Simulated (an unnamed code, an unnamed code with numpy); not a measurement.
# ZnO (zincite): pressure against V/V0, fitted and tested on a withheld row

System: ZnO (zincite), 2 Zn and 2 O in the cell, space group P6_3mc. Cell as run: a = 3.249, b = 3.249, c = 5.206 Å, angles 90.0, 90.0, 120.0°, 4 atoms. From the study “ZnO (zincite): band edges against volume”.

Method: DFT PBE, scalar-relativistic, plane waves, PAW (unnamed code). Settings shared by all rows: cutoff 420 eV, 9×9×6 k-mesh, Gaussian occupations. A parabola through the 4 points from -2.8 to 15.5 GPa with the conduction minimum at Γ gives a gap of 0.74 eV and a slope of 11 meV/GPa at zero pressure. Semilocal functionals usually give gaps that are too small, and light masses that are too light along with them.

The table, with one value held back:

| V/V0 | pressure (GPa) |
| --- | --- |
| 0.85 | 39.51 |
| 0.9 | 24.74 |
| 0.94 | 15.52 |
| 0.97 | ? |
| 1.03 | 0.74 |
| 1.06 | -2.82 |

**Question.** Fit the rows given and predict the pressure at V/V0 = 0.97.

**Law.** The bulk modulus is B = −dP/d ln V, and it changes with volume, so the pressure is fitted as a parabola in u = ln(V/0.97). In symbols, P = c0 + c1 u + c2 u², with pressure in GPa.

**Fit.** Least squares on 5 rows gives c0 = 9.6318, c1 = -173.996 and c2 = 392.426.

| V/V0 | u | computed | fit | computed − fit |
| --- | --- | --- | --- | --- |
| 0.85 | -0.13206 | 39.51 | 39.453 | 0.057 |
| 0.9 | -0.074901 | 24.74 | 24.866 | -0.126 |
| 0.94 | -0.031416 | 15.52 | 15.485 | 0.035 |
| 1.03 | 0.060018 | 0.74 | 0.602 | 0.138 |
| 1.06 | 0.088728 | -2.82 | -2.717 | -0.103 |

At V = 0.97, where u = 0, the slope gives B = −dP/d ln V = 174 GPa. The fit crosses zero pressure at u = 0.0648, V = 1.035.

**Prediction.** At V/V0 = 0.97, u = 0, so the law predicts 9.632 GPa. The computed value is 9.79 GPa, 0.158 above the prediction (1.6 % of it). The row lies between fitted rows, so this is an interpolation. The miss is 1.6 times the rms residual of the fit, 0.100.

Wall times in the study that this comes from, which may hold more runs than are used here (unnamed code, PBE, ZnO, 4 atoms, cutoff 420 eV), all on 4 threads of Arm Neoverse V1, shared host:

| run | k-mesh | dense mesh | runs | wall time |
| --- | --- | --- | --- | --- |
| SCF | 6×6×4 | – | 1 | 0.74 s |
| relaxation of atoms | 9×9×6 | – | 1 | 6.2 s |
| cell relaxation | 9×9×6 | – | 6 | 10 to 12 s each |
| SCF, dense-mesh levels and bands, from a saved state | 9×9×6 | 18×18×8 | 6 | 6.3 to 7.1 s each |
| SCF and states at listed k-points, from a saved state | 9×9×6 | – | 6 | 3.8 to 4.6 s each |

[Hosts, paths, dates, database ids (printed as entryN), source tags and the programs' standing remarks are cut or masked in the printed files.]
